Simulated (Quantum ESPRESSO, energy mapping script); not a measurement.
# MnSe: exchange against U, a fit and a prediction

How does exchange in MnSe follow U? One row of the series is withheld as a test of the fit.

Main program and level: Quantum ESPRESSO 7.5; PBE+U; plane waves, U on orthogonalised atomic orbitals unless named otherwise, collinear spin, no spin–orbit coupling.

The database entry behind the starting cell differs from later determinations by our own check (about 0.4 % short), so it need not match the best structure at ambient conditions.

**1. The starting structure**

The structure is cubic, space group Fm-3m (No. 225). The conventional cell has a = 5.440 Å, b = 5.440 Å, c = 5.440 Å, α = 90.00°, β = 90.00°, γ = 90.00°. Nearest to Mn lie 6 Se at 2.72 Å. Se has 6 Mn at 2.72 Å nearest. Farther neighbours and most contacts between anions are not listed.

The potential files are GBRV's for PBE; pw.x takes the functional from them.

**2. One run of the series**

Input file pw.in:

```
&control
  calculation = 'scf'
  prefix = 'pw'
  outdir = './tmp/'
  pseudo_dir = './pseudo/'
  verbosity = 'low'
/
&system
  ibrav = 0
  nat = 4
  ntyp = 3
  ecutwfc = 45
  ecutrho = 360
  nbnd = 33
  occupations = 'smearing'
  smearing = 'fd'
  degauss = 0.00367493
  nspin = 2
  starting_magnetization(1) = 0.3000
  starting_magnetization(2) = -0.3000
/
&electrons
  conv_thr = 1.0e-08
  electron_maxstep = 120
  mixing_beta = 0.3
  mixing_mode = 'plain'
/
ATOMIC_SPECIES
  Mn1 54.9380 Mn.upf
  Mn2 54.9380 Mn.upf
  Se 78.9710 Se.upf
CELL_PARAMETERS angstrom
  0.00000000 -2.72000000 -2.72000000
  -2.72000000 0.00000000 -2.72000000
  2.72000000 2.72000000 -5.44000000
ATOMIC_POSITIONS crystal
  Mn1 0.50000000 0.50000000 0.50000000
  Mn2 0.00000000 0.00000000 0.00000000
  Se 0.75000000 0.75000000 0.75000000
  Se 0.25000000 0.25000000 0.25000000
K_POINTS automatic
  6 6 6 0 0 0
HUBBARD {ortho-atomic}
U Mn1-3d 2
U Mn2-3d 2
```

Command:

```
> OMP_NUM_THREADS=1 mpirun -n 4 pw.x -nk 4 -in pw.in > pw.out
```

The program printed:

```text
Program PWSCF v.7.5 starts
[...]
unit-cell volume          =     543.2044 (a.u.)^3
     number of atoms/cell      =            4
[...]
number of electrons       =        42.00
     number of Kohn-Sham states=           33
     kinetic-energy cutoff     =      45.0000  Ry
     charge density cutoff     =     360.0000  Ry
     scf convergence threshold =      1.0E-08
[...]
xc contribution           =    -112.99882431 Ry
     ewald contribution        =    -270.97003916 Ry
     Hubbard energy            =       0.05676797 Ry
     total magnetization       =     0.00 Bohr mag/cell
     absolute magnetization    =     9.26 Bohr mag/cell
     convergence has been achieved in  13 iterations
=------------------------------------------------------------------------------=
   JOB DONE.
=------------------------------------------------------------------------------=
[key lines of the parts left out:]
!    total energy              =    -509.67452286 Ry
the Fermi energy is     9.8513 ev
```

Run time: 35 s. Hardware: 4 MPI ranks of Arm Neoverse V2, shared host; peak memory 0.66 GiB.

At each step 5 orders with opposed moments are measured from the parallel order and fitted to E = −Σ J e·e over ordered pairs of unit vectors. The series follows the Mn–Mn pairs, 5.44 Å apart in the run shown.

**3. The series**

| U (eV) | J (meV) | largest moment (μB) |
| --- | --- | --- |
| 2 | -6.15 | 4.50 |
| 3 | ? | ? |
| 4 | -3 | 4.57 |
| 5 | -1.87 | 4.60 |

Wanted: J at U = 3.

**4. The fit**

The simplest form of superexchange, t²/(U + Δ), with Δ an offset, makes 1/|J| a straight line in U. Fitted as straight lines, ln|J| holds these rows better than 1/|J|, so take it as an empirical form: ln|J| = a + b U.

| x | y | x − x̄ | y − ȳ | fit |
| --- | --- | --- | --- | --- |
| 2 | 1.816 | -1.67 | 0.636 | 1.833 |
| 4 | 1.099 | 0.333 | -0.0817 | 1.050 |
| 5 | 0.6259 | 1.33 | -0.554 | 0.6584 |

With x̄ = 3.667 and ȳ = 1.180, least squares gives b = Σ(x − x̄)(y − ȳ)/Σ(x − x̄)² = -0.3914 and a = ȳ − b x̄ = 2.616. At x = 3 the line gives y = 1.441, so J = -4.23 meV.

**5. What came out**

| Quantity | Value |
| --- | --- |
| J predicted by the fit | -4.23 meV |
| J of the withheld step | -4.41 meV |

What this shows: The fit predicts -4.23 meV and the withheld step gave -4.41 meV, a miss of 0.18 meV. The line holds the rows used within 3 % of the largest J. J shrinks by a factor of 1.48 for each eV of U on average over this range. At 2 of 4 steps the fit of the energies is itself in doubt, for one or more of these reasons: some orders are gapless and others have a gap; a large misfit. The series was picked because its coupling changes steadily; 3 further steps are left out of the fit, since the number of shells taken differs there or no usable fit came out; their first fits give -0.978 meV, -7.84 meV and -0.290 meV for this pair, which the law need not meet.

[Logs and program files are shortened in this print: banners, set-up blocks, solver, clock and traceback lines can be left out without a mark of their own.]

[Logs are printed without paths, hosts, clocks, repeated set-up lines and the standing remarks that a program may print on its own settings, such as how far it seeks lower states.]

[Hosts, paths, dates, database ids (printed as entryN), source tags and the programs' standing remarks are cut or masked in the printed files.]

[Where a cell is said to come from a database of computed structures, the database is the Materials Project.]
